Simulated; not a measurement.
**MgF2 (P4_2/mnm): Au_Mg, q = +1**

Aim: the structure, spin and electronic states of Au_Mg in MgF2 (P4_2/mnm) with charge +1. The model is a cell of 72 host atoms with 1 Mg taken out and 1 Au put in.

Calculated with an electronic-structure code; plane-wave PAW DFT, PBEsol; relaxation and single points of a defect supercell at fixed charge in a uniform background.

**1. The starting structure**

The cell holds 72 atoms: 23 Mg, 48 F and 1 Au. Its edges and angles: a = 9.279 Å, b = 9.279 Å, c = 9.191 Å, α = 90.0°, β = 90.0°, γ = 90.0°. It derives from MgF2 (space group P4_2/mnm). Nearest the centre at fractional (0.500, 0.500, 0.667): Au68 at 0.00 Å, F15 at 1.99 Å, F71 at 1.99 Å, F28 at 2.00 Å, F54 at 2.00 Å, F34 at 2.00 Å, F48 at 2.00 Å, Mg62 at 3.06 Å. The cell carries charge +1.

Coordinates:

```xyz
72
Lattice="9.2787 0.0000 0.0000 0.0000 9.2787 0.0000 0.0000 0.0000 9.1909" Properties=species:S:1:pos:R:3 pbc="T T T"
Mg    2.3197    2.3197    1.5318
Mg    0.0000    0.0000    0.0000
F     3.2315    3.2315    0.0000
F     3.7276    0.9118    1.5318
F     1.4079    1.4079    0.0000
F     0.9118    3.7276    1.5318
Mg    2.3197    2.3197    4.5955
Mg    0.0000    0.0000    3.0636
F     3.2315    3.2315    3.0636
F     3.7276    0.9118    4.5955
F     1.4079    1.4079    3.0636
F     0.9118    3.7276    4.5955
Mg    2.3197    2.3197    7.6591
Mg    0.0000    0.0000    6.1273
F     3.2315    3.2315    6.1273
F     3.7276    0.9118    7.6591
F     1.4079    1.4079    6.1273
F     0.9118    3.7276    7.6591
Mg    2.3197    6.9591    1.5318
Mg    0.0000    4.6394    0.0000
F     3.2315    7.8709    0.0000
F     3.7276    5.5512    1.5318
F     1.4079    6.0472    0.0000
F     0.9118    8.3669    1.5318
Mg    2.3197    6.9591    4.5955
Mg    0.0000    4.6394    3.0636
F     3.2315    7.8709    3.0636
F     3.7276    5.5512    4.5955
F     1.4079    6.0472    3.0636
F     0.9118    8.3669    4.5955
Mg    2.3197    6.9591    7.6591
Mg    0.0000    4.6394    6.1273
F     3.2315    7.8709    6.1273
F     3.7276    5.5512    7.6591
F     1.4079    6.0472    6.1273
F     0.9118    8.3669    7.6591
Mg    6.9591    2.3197    1.5318
Mg    4.6394    0.0000    0.0000
F     7.8709    3.2315    0.0000
F     8.3669    0.9118    1.5318
F     6.0472    1.4079    0.0000
F     5.5512    3.7276    1.5318
Mg    6.9591    2.3197    4.5955
Mg    4.6394    0.0000    3.0636
F     7.8709    3.2315    3.0636
F     8.3669    0.9118    4.5955
F     6.0472    1.4079    3.0636
F     5.5512    3.7276    4.5955
Mg    6.9591    2.3197    7.6591
Mg    4.6394    0.0000    6.1273
F     7.8709    3.2315    6.1273
F     8.3669    0.9118    7.6591
F     6.0472    1.4079    6.1273
F     5.5512    3.7276    7.6591
Mg    6.9591    6.9591    1.5318
Mg    4.6394    4.6394    0.0000
F     7.8709    7.8709    0.0000
F     8.3669    5.5512    1.5318
F     6.0472    6.0472    0.0000
F     5.5512    8.3669    1.5318
Mg    6.9591    6.9591    4.5955
Mg    4.6394    4.6394    3.0636
F     7.8709    7.8709    3.0636
F     8.3669    5.5512    4.5955
F     6.0472    6.0472    3.0636
F     5.5512    8.3669    4.5955
Mg    6.9591    6.9591    7.6591
Au    4.6394    4.6394    6.1273
F     7.8709    7.8709    6.1273
F     8.3669    5.5512    7.6591
F     6.0472    6.0472    6.1273
F     5.5512    8.3669    7.6591
```

Screening for the image-charge correction: ε∞ = (2.03, 2.03, 2.06), ε0 = (5.73, 5.73, 4.84), from a response run on this crystal (DFPT, PBEsol) at that run's own cell.

The cell's shortest repeat is 9.2 Å.

Spin is on, and the cell's moment is fixed at 2 μB.

**2. Relaxation, PBEsol**

Each atom starts 0.05 Å or so off its site in a random direction: a symmetric start keeps its symmetry, and would miss off-centre moves and Jahn–Teller distortions. Forces are taken at one point at (¼, ¼, ¼). The cell holds 1 electron fewer than the neutral one, with a uniform background that keeps it neutral on the whole. The moment is locked at 2 μB to get this spin state; other moments, where tried, are runs of their own.

Contents of qp1_M2.relax/input.yaml:

```yaml
crystal:
  lattice:
    - [4.63936861, 0.0, 0.0]
    - [0.0, 4.63936861, 0.0]
    - [0.0, 0.0, 3.06364118]
  atoms:
    - { symbol: Mg, position: [0.5, 0.5, 0.5] }
    - { symbol: Mg, position: [0.0, 0.0, 0.0] }
    - { symbol: F, position: [0.69653738, 0.69653738, 0.0] }
    - { symbol: F, position: [0.80346262, 0.19653738, 0.5] }
    - { symbol: F, position: [0.30346262, 0.30346262, 0.0] }
    - { symbol: F, position: [0.19653738, 0.80346262, 0.5] }
  supercell: [2, 2, 3]
  defects: [{ substitution: { at: 67, symbol: Au } }]
total_charge: 1
basis:
  ecutwfc: 420
  xc_grid: 2
hamiltonian:
  xc: pbesol
  pseudopotentials: { kind: paw, paw: { folder: soft_1 }, xc_functional: pbe }
kpoints:
  mp_grid: { grid: [1, 1, 1], shift: [0.25, 0.25, 0.25] }
magnetization:
  spin_polarized: true
  initial_magnetization: 2
  spin_locking: { lock_magnetization: hard }
scf:
  occupations: { method: fixed }
  max_iter: 60
output:
  forces: true
  charged_corrections: { epsilon: [2.03, 2.03, 2.06], static_epsilon: [5.73, 5.73, 4.84] }
relax:
  f_tol: 0.02
  max_steps: 80
  random_displacement: { amplitude: 0.05, seed: 6373 }
checkpoint:
  write: "../qp1_M2.relax.run"
  compress: false
  write_wavefunctions: true
  write_every: 100000
```

Launch:

```console
$ dft run input.yaml --threads 4 --pin off --max-ram 15073MiB --backend cpu --events-out ev --progress --plain --runs-dir out
```

Numbers of over 12 decimals in the logs are rounded to 6 here.

The program printed:

```text
[... repeated set-up lines and file paths are left out, and long positions are rounded to six places ...]
Engine: dft, aarch64-unknown-linux-gnu
Pseudopotentials: kind: paw
Pseudopotential: Mg, paw, valence charge 10, recommended cutoff 420 eV (normal), soft_1/Mg.paw
Pseudopotential: F, paw, valence charge 7, recommended cutoff 420 eV (normal), soft_1/F.paw
Pseudopotential: Au, paw, valence charge 19, recommended cutoff 420 eV (normal), soft_1/Au.paw
Functional definition: PBEsol
  exchange = pbesol_x
  correlation = pbesol_c
Crystal: 72 atoms, lattice volume = 791.292 Å³
Basis set: ecut = 420 eV, 15483 PW (Γ), exchange–correlation on 128×128×128 points (8 copies of the dense FFT grid, shifted against one another)
Bands: 365, of which v1, the nominal top of the filled ones, is band 292 counted from 1 (291 counted from 0)
Symmetry: 1 space group operations
k-points: 1
Non-local potential: Mg, projectors of the file, l = 0: 3, l = 1: 2, l = 2: 1
Non-local potential: F, projectors of the file, l = 0: 2, l = 1: 2, l = 2: 1
Non-local potential: Au, projectors of the file, l = 0: 3, l = 1: 2, l = 2: 2, l = 3: 1
PAW form: soft (Blöchl's): semilocal exchange-correlation on the pseudo side does not see the compensation charge
PAW frozen core: Mg, regenerated for the run's functional, and the local potential with it (the file was generated under x = pbe(κ = 0.804, μ = 0.219515), c = pbe(β = 0.066725))
PAW frozen core: F, regenerated for the run's functional, and the local potential with it (the file was generated under x = pbe(κ = 0.804, μ = 0.219515), c = pbe(β = 0.066725))
PAW frozen core: Au, regenerated for the run's functional, and the local potential with it (the file was generated under x = pbe(κ = 0.804, μ = 0.219515), c = pbe(β = 0.066725))
PAW one-centre angular grid: Mg, 110 points (default); XC on 64 Gauss nodes
PAW one-centre angular grid: F, 110 points (default); XC on 64 Gauss nodes
PAW one-centre angular grid: Au, 590 points (default); XC on 64 Gauss nodes
Initial density: superposition of atomic densities (chi_scale 0.1, normalization cell, long waves kept (reshape's long-wave potential 0.09 eV rms))
Starting moments: Σ|m| = 2 μB on 72 of 72 sites
Initial wavefunctions: pseudopotential atomic-orbital guess
Functional: x = pbesol(κ = 0.804, μ = 0.123457), c = pbesol(β = 0.046)
SCF iter   1: F=—  HF=-95547.035332 eV  |F-HF|=—  |Δ(HF+E_count)|=         —  Δρ=6.12e-2 (↑5.73e-2 ↓6.12e-2)  dr2=7.38e1  dr2_m=1.26e0  M=2.000 μB ∫|m|=2.148 μB  β_m=0.30  ethr=3.10e-3  ⟨swp⟩=5.0  Hψ=2156  notcnv=0  defer=138
preconditioner: auto → Resta (q_TF=auto, 2.594 Å⁻¹)  ε∞=3.0  [insulator: Δε(μ)=2.302 eV  Ē_g=18.306 eV  n_scr=250 (ndim 8)  ℏωp=26.1 eV  f_vac=0.006  ε∞_Penn≈3.0]
spin=Collinear: Resta preconditioning applied to the charge; magnetization (m = ρ↑ − ρ↓) channel mixes plain (no charge-response kernel on spin).
SCF iter   2: F=—  HF=-95530.399856 eV  |F-HF|=—  |Δ(HF+E_count)|=    1.66e1  Δρ=3.78e-2 (↑3.43e-2 ↓3.78e-2)  dr2=3.10e1  dr2_m=7.46e-1  M=2.000 μB ∫|m|=2.129 μB  β_m=0.52  ethr=3.10e-3  ⟨swp⟩=2.0  Hψ=1321  notcnv=0  defer=137
SCF iter   3: F=—  HF=-95521.592165 eV  |F-HF|=—  |Δ(HF+E_count)|=    8.81e0  Δρ=1.05e-2 (↑9.42e-3 ↓1.05e-2)  dr2=3.65e0  dr2_m=4.48e-2  M=2.000 μB ∫|m|=2.104 μB  β_m=0.61  ethr=3.10e-3  ⟨swp⟩=2.5  Hψ=1579  notcnv=0  defer=142
SCF iter   4: F=—  HF=-95520.683151 eV  |F-HF|=—  |Δ(HF+E_count)|=   9.09e-1  Δρ=2.98e-3 (↑2.98e-3 ↓2.81e-3)  dr2=2.70e-1  dr2_m=3.14e-4  M=2.000 μB ∫|m|=2.096 μB  β_m=0.69  ethr=6.24e-4  ⟨swp⟩=2.5  Hψ=1085  notcnv=0  defer=142
SCF iter   5: F=—  HF=-95520.670394 eV  |F-HF|=—  |Δ(HF+E_count)|=   1.28e-2  Δρ=1.58e-3 (↑1.23e-3 ↓1.58e-3)  dr2=4.61e-2  dr2_m=1.46e-3  M=2.000 μB ∫|m|=2.097 μB  β_m=0.68  ethr=4.63e-5  ⟨swp⟩=3.0  Hψ=1278  notcnv=0  defer=142
SCF iter   6: F=—  HF=-95520.674082 eV  |F-HF|=—  |Δ(HF+E_count)|=   3.69e-3  Δρ=5.23e-4 (↑5.01e-4 ↓5.23e-4)  dr2=5.51e-3  dr2_m=4.42e-5  M=2.000 μB ∫|m|=2.098 μB  β_m=0.77  ethr=7.89e-6  ⟨swp⟩=3.0  Hψ=1232  notcnv=0  defer=142
SCF iter   7: F=—  HF=-95520.680112 eV  |F-HF|=—  |Δ(HF+E_count)|=   6.03e-3  Δρ=1.13e-4 (↑9.22e-5 ↓1.13e-4)  dr2=2.56e-4  dr2_m=5.86e-6  M=2.000 μB ∫|m|=2.098 μB  β_m=0.87  ethr=9.43e-7  ⟨swp⟩=2.0  Hψ=990  notcnv=0  defer=142
SCF iter   8: F=—  HF=-95520.680396 eV  |F-HF|=—  |Δ(HF+E_count)|=   2.84e-4  Δρ=9.26e-5 (↑7.64e-5 ↓9.26e-5)  dr2=1.32e-4  dr2_m=1.15e-6  M=2.000 μB ∫|m|=2.098 μB  β_m=0.74  ethr=4.39e-8  ⟨swp⟩=2.0  Hψ=1180  notcnv=0  defer=142
SCF iter   9: F=-95520.680393 eV  HF=-95520.680391 eV  |F-HF|=1.95e-6  |Δ(HF+E_count)|=   5.58e-6  Δρ=1.25e-5 (↑1.01e-5 ↓1.25e-5)  dr2=2.85e-6  dr2_m=6.21e-8  M=2.000 μB ∫|m|=2.098 μB  ethr=1.71e-9  ⟨swp⟩=3.0  Hψ=2308  notcnv=0
SCF 1 converged in 9 iterations: F = -95520.680393 eV  dr2 = 2.85e-6
  greatest PAW one-centre occupation: 1.001 electrons in one spin orbital (limit 2), on the Au atom at site 67 (counted from 0), in its partial waves of l = 0
relax step   1: F+E_penalty+E_count = -95520.68039250 eV  Δ(F+E_penalty+E_count) = +0.000e0 eV  max|allowed force component| = 2.447e0 eV/Å  Δτ_max = 0.0000 Å  (9 SCF iters, dr2 threshold 1.00e-5 eV, accepted)
[... the SCF cycles and remarks between the steps are left out from here to the last step ...]
relax step   2: F+E_penalty+E_count = -95522.16656196 eV  Δ(F+E_penalty+E_count) = -1.486e0 eV  max|allowed force component| = 8.672e-1 eV/Å  Δτ_max = 0.0997 Å  (6 SCF iters, dr2 threshold 1.00e-4 eV, accepted)
relax step   3: F+E_penalty+E_count = -95522.63002250 eV  Δ(F+E_penalty+E_count) = -4.635e-1 eV  max|allowed force component| = 2.167e-1 eV/Å  Δτ_max = 0.0800 Å  (6 SCF iters, dr2 threshold 4.70e-5 eV, accepted)
relax step   4: F+E_penalty+E_count = -95522.65826075 eV  Δ(F+E_penalty+E_count) = -2.824e-2 eV  max|allowed force component| = 2.158e-2 eV/Å  Δτ_max = 0.0219 Å  (6 SCF iters, dr2 threshold 2.94e-6 eV, accepted)
SCF iter   1: F=—  HF=-95522.656522 eV  |F-HF|=—  |Δ(HF+E_count)|=         —  Δρ=1.92e-4 (↑1.23e-4 ↓1.92e-4)  dr2=2.11e-4  dr2_m=2.96e-5  M=2.000 μB ∫|m|=2.113 μB  β_m=0.30  ethr=7.00e-7  ⟨swp⟩=4.0  Hψ=1398  notcnv=0  defer=142
SCF iter   2: F=—  HF=-95522.656557 eV  |F-HF|=—  |Δ(HF+E_count)|=   3.57e-5  Δρ=1.34e-4 (↑8.70e-5 ↓1.34e-4)  dr2=1.04e-4  dr2_m=1.51e-5  M=2.000 μB ∫|m|=2.113 μB  β_m=0.64  ethr=3.62e-8  ⟨swp⟩=1.0  Hψ=782  notcnv=0  defer=138
SCF iter   3: F=—  HF=-95522.656536 eV  |F-HF|=—  |Δ(HF+E_count)|=   2.14e-5  Δρ=2.08e-5 (↑1.41e-5 ↓2.08e-5)  dr2=5.73e-6  dr2_m=2.33e-7  M=2.000 μB ∫|m|=2.113 μB  β_m=0.57  ethr=1.78e-8  ⟨swp⟩=2.0  Hψ=1121  notcnv=0  defer=138
SCF iter   4: F=—  HF=-95522.658460 eV  |F-HF|=—  |Δ(HF+E_count)|=   1.92e-3  Δρ=4.41e-6 (↑4.31e-6 ↓4.41e-6)  dr2=2.88e-7  dr2_m=5.93e-9  M=2.000 μB ∫|m|=2.113 μB  β_m=0.69  ethr=9.80e-10  ⟨swp⟩=2.0  Hψ=1128  notcnv=0  defer=138
SCF iter   5: F=-95522.658460 eV  HF=-95522.658460 eV  |F-HF|=4.60e-9  |Δ(HF+E_count)|=   1.61e-7  Δρ=1.39e-6 (↑1.21e-6 ↓1.39e-6)  dr2=3.76e-8  dr2_m=9.03e-10  M=2.000 μB ∫|m|=2.113 μB  ethr=1.71e-11  ⟨swp⟩=3.0  Hψ=1906  notcnv=0
SCF 5 converged in 5 iterations: F = -95522.658460 eV  dr2 = 3.76e-8
relax step   5: F+E_penalty+E_count = -95522.65846000 eV  Δ(F+E_penalty+E_count) = -1.993e-4 eV  max|allowed force component| = 9.455e-4 eV/Å  Δτ_max = 0.0034 Å  (5 SCF iters, accepted)
NSCF: frozen V_eff on 1 k-points
the band table was solved once a step of the walk had ended and its energy, with any forces and stress, was formed, with the checks that follow a solve (3076 applications of the Hamiltonian). They found nothing against the state; [...]
SCF converged after 5 iterations
Magnetization: 2.0000 μB (293.0000 up, 291.0000 down)
Absolute magnetization: 2.1137 μB (∫|ρ↑−ρ↓|, with the PAW one-centre terms)
Spin contamination: 0.0014 ħ² per cell (⟨S²⟩ above its minimum at these occupations)
Per-site moments (μB) at R_I (Å): [(-8.452133353101104e-6, 0.819955), (-1.824259818212556e-8, 0.814998), (0.000300746, 0.820189), [... 69 left out ...]
Free energy (F): -95522.658460 eV
Harris-Foulkes:  -95522.658460 eV  (|F-HF|=4.60e-9)
Internal energy: -95522.658460 eV  (E = F + TS)
E sigma→0 (E₀):  -95522.658460 eV
Fermi energy:    3.620293 (↑ 3.620293, ↓ 2.471690) eV
--- Per-component energies (eV) ---
  E_band       = -9899.967128
  E_kinetic    = 11736.833374
  E_local      = -67078.984312  (includes V_loc(G=0)·N_el)
  E_nonlocal   = 8795.247254
  E_hartree    = 23641.593801
  E_xc         = -4483.033318
  E_vxc        = -5774.664133  (∫ρ·V_xc dr)
  E_paw        = -25771.435461  (= ΣΔE_a)
  E_vpaw       = -4861.624030  (= ΣTr[D̂ρ^β])
  E_aug_tail   = 0.031482  (compensation charges beyond the density's cutoff)
  E_ewald      = -42366.611889
  E_core_change = 3.700608  (= ΣΔE_core)
  E_smearing   = -0.000000  (= −TS)
  E_closure    = 0.000000  (closes the sum)
  E_deformation_potential = 13.067465  (in the stress; not in F)
  Σ components = -95522.658460   (vs F -95522.658460, Δ=0.00e0)
--- Forces (eV/Å), atoms counted from 1 ---
  atom   1  Mg     0.00018886     0.00013364    -0.00026697
  atom   2  Mg    -0.00015098     0.00006198     0.00012162
  [... 12 atoms left out ...]
  atom  15  F     -0.00002397     0.00021203     0.00022012
  [... 12 atoms left out ...]
  atom  28  F      0.00002158     0.00029635     0.00060376
  [... 5 atoms left out ...]
  atom  34  F      0.00001160     0.00034495    -0.00065809
  atom  35  F      0.00057553    -0.00012403    -0.00002161
  [... 12 atoms left out ...]
  atom  48  F     -0.00011204    -0.00034993     0.00060527
  [... 5 atoms left out ...]
  atom  54  F      0.00005878    -0.00026445    -0.00058463
  [... 1 atom left out ...]
  atom  56  Mg    -0.00011397    -0.00001302    -0.00023920
  [... 5 atoms left out ...]
  atom  62  Mg    -0.00006241     0.00026224     0.00005168
  [... 5 atoms left out ...]
  atom  68  Au    -0.00047626    -0.00006262     0.00038227
  [... 2 atoms left out ...]
  atom  71  F     -0.00008350    -0.00039396    -0.00010631
  [... 1 atom left out ...]
  max |Σ_I F_I| component: 1.21e-5 eV/Å
--- Charged-cell corrections in eV (Makov–Payne, q = +1.000 e, ε = [5.730, 5.730, 4.840]) ---
  F (periodic)     = -95522.658460  (uncorrected; the corrections below are reported, never added to it)
  E_corr1          = +0.406973  (monopole, q²α_M/2ε̄L, of the cell on which ε is isotropic)
  F Makov-Payne    = -95522.251487  (F + E_corr1; no measured alignment; for a localised charge, not one spread in a band: unchecked)
  no potential alignment in this run, which stands beside a crystal: run the host's input off dft write-host-input, and read the two finished runs by dft place-levels (neither reads a slab, a wire or a sheet, whose cell leaves a vacuum)
--- Band table (eV) ---
  k-point 0 ↑: bands = ["-102.2500", "-68.0683", "-68.0662", "-67.9035", [... 357 left out ...] "18.1608", "18.1937", "18.2621", "18.2629"]
  k-point 0 ↓: bands = ["-101.5615", "-68.0684", "-68.0663", "-67.9032", [... 357 left out ...] "18.1655", "18.2133", "18.2704", "18.2714"]
--- Relaxed structure (5 steps of the walk, 5 accepted, 0 SCFs on fresh bases) ---
  F+E_penalty+E_count = -95522.65846000 eV   max|allowed force component| = 9.455e-4 eV/Å
  atoms:
    - { symbol: Mg, position: [0.251063, 0.251281, 0.166790] }
    - { symbol: Mg, position: [0.000270, 0.000482, 0.002362] }
    [... 12 atoms left out ...]
    - { symbol: F, position: [0.341773, 0.341907, 0.666776] }
    [... 12 atoms left out ...]
    - { symbol: F, position: [0.398979, 0.601755, 0.488719] }
    [... 5 atoms left out ...]
    - { symbol: F, position: [0.398918, 0.601692, 0.844834] }
    - { symbol: F, position: [0.155474, 0.650578, 0.666770] }
    [... 12 atoms left out ...]
    - { symbol: F, position: [0.601635, 0.399276, 0.488717] }
    [... 5 atoms left out ...]
    - { symbol: F, position: [0.601563, 0.399211, 0.844837] }
    [... 1 atom left out ...]
    - { symbol: Mg, position: [0.500271, 0.500487, 0.008215] }
    [... 5 atoms left out ...]
    - { symbol: Mg, position: [0.500270, 0.500478, 0.325343] }
    [... 5 atoms left out ...]
    - { symbol: Au, position: [0.500278, 0.500484, 0.666774] }
    [... 2 atoms left out ...]
    - { symbol: F, position: [0.658773, 0.659068, 0.666779] }
    [... 1 atom left out ...]
```

It took 2.2 min on 4 threads of Arm Neoverse V1, shared host; peak memory 3.2 GiB.

Step by step:

```csv
step,energy less that of the first step (eV),largest force component (eV/Å)
1,0.0000,2.4474
2,-1.4862,0.8672
3,-1.9496,0.2167
4,-1.9779,0.0216
5,-1.9781,0.0009
```

The atoms that moved most (Å, from the sites as typed, ahead of the random displacement, the mean shift of all atoms taken out):

```csv
atom,dx,dy,dz,length
F48,0.029,-0.027,-0.105,0.112
F28,-0.028,0.028,-0.105,0.112
F54,0.028,-0.028,0.105,0.112
F34,-0.029,0.027,0.105,0.112
Mg7,-0.056,-0.056,-0.045,0.091
Mg67,0.056,0.056,0.045,0.091
Mg61,0.056,0.056,-0.045,0.091
Mg13,-0.056,-0.056,0.045,0.091
```

The largest force component ends at 0.0009 eV/Å, within the tolerance of 0.02 eV/Å. The energy fell by 1.98 eV, counted from the randomly displaced start.

Neighbours of Au68 at the end:

```csv
atom,distance (Å)
F71,2.080
F15,2.080
F48,2.108
F54,2.108
F28,2.108
F34,2.108
Mg62,3.138
Mg56,3.138
```

(Continued in part 2 of 2.)

[Logs are printed without paths, hosts, clocks, repeated set-up lines and the standing remarks that a program may print on its own settings, such as how far it seeks lower states.]

[Hosts, paths, dates, database ids (printed as entryN), source tags and the programs' standing remarks are cut or masked in the printed files.]

[A defect's name tells the site on which it was built; relaxed atoms can leave that site.]

[For some hosts the program warned that the k-mesh of the response run may be too coarse for force constants and the static dielectric constant; such warnings are not shown here.]
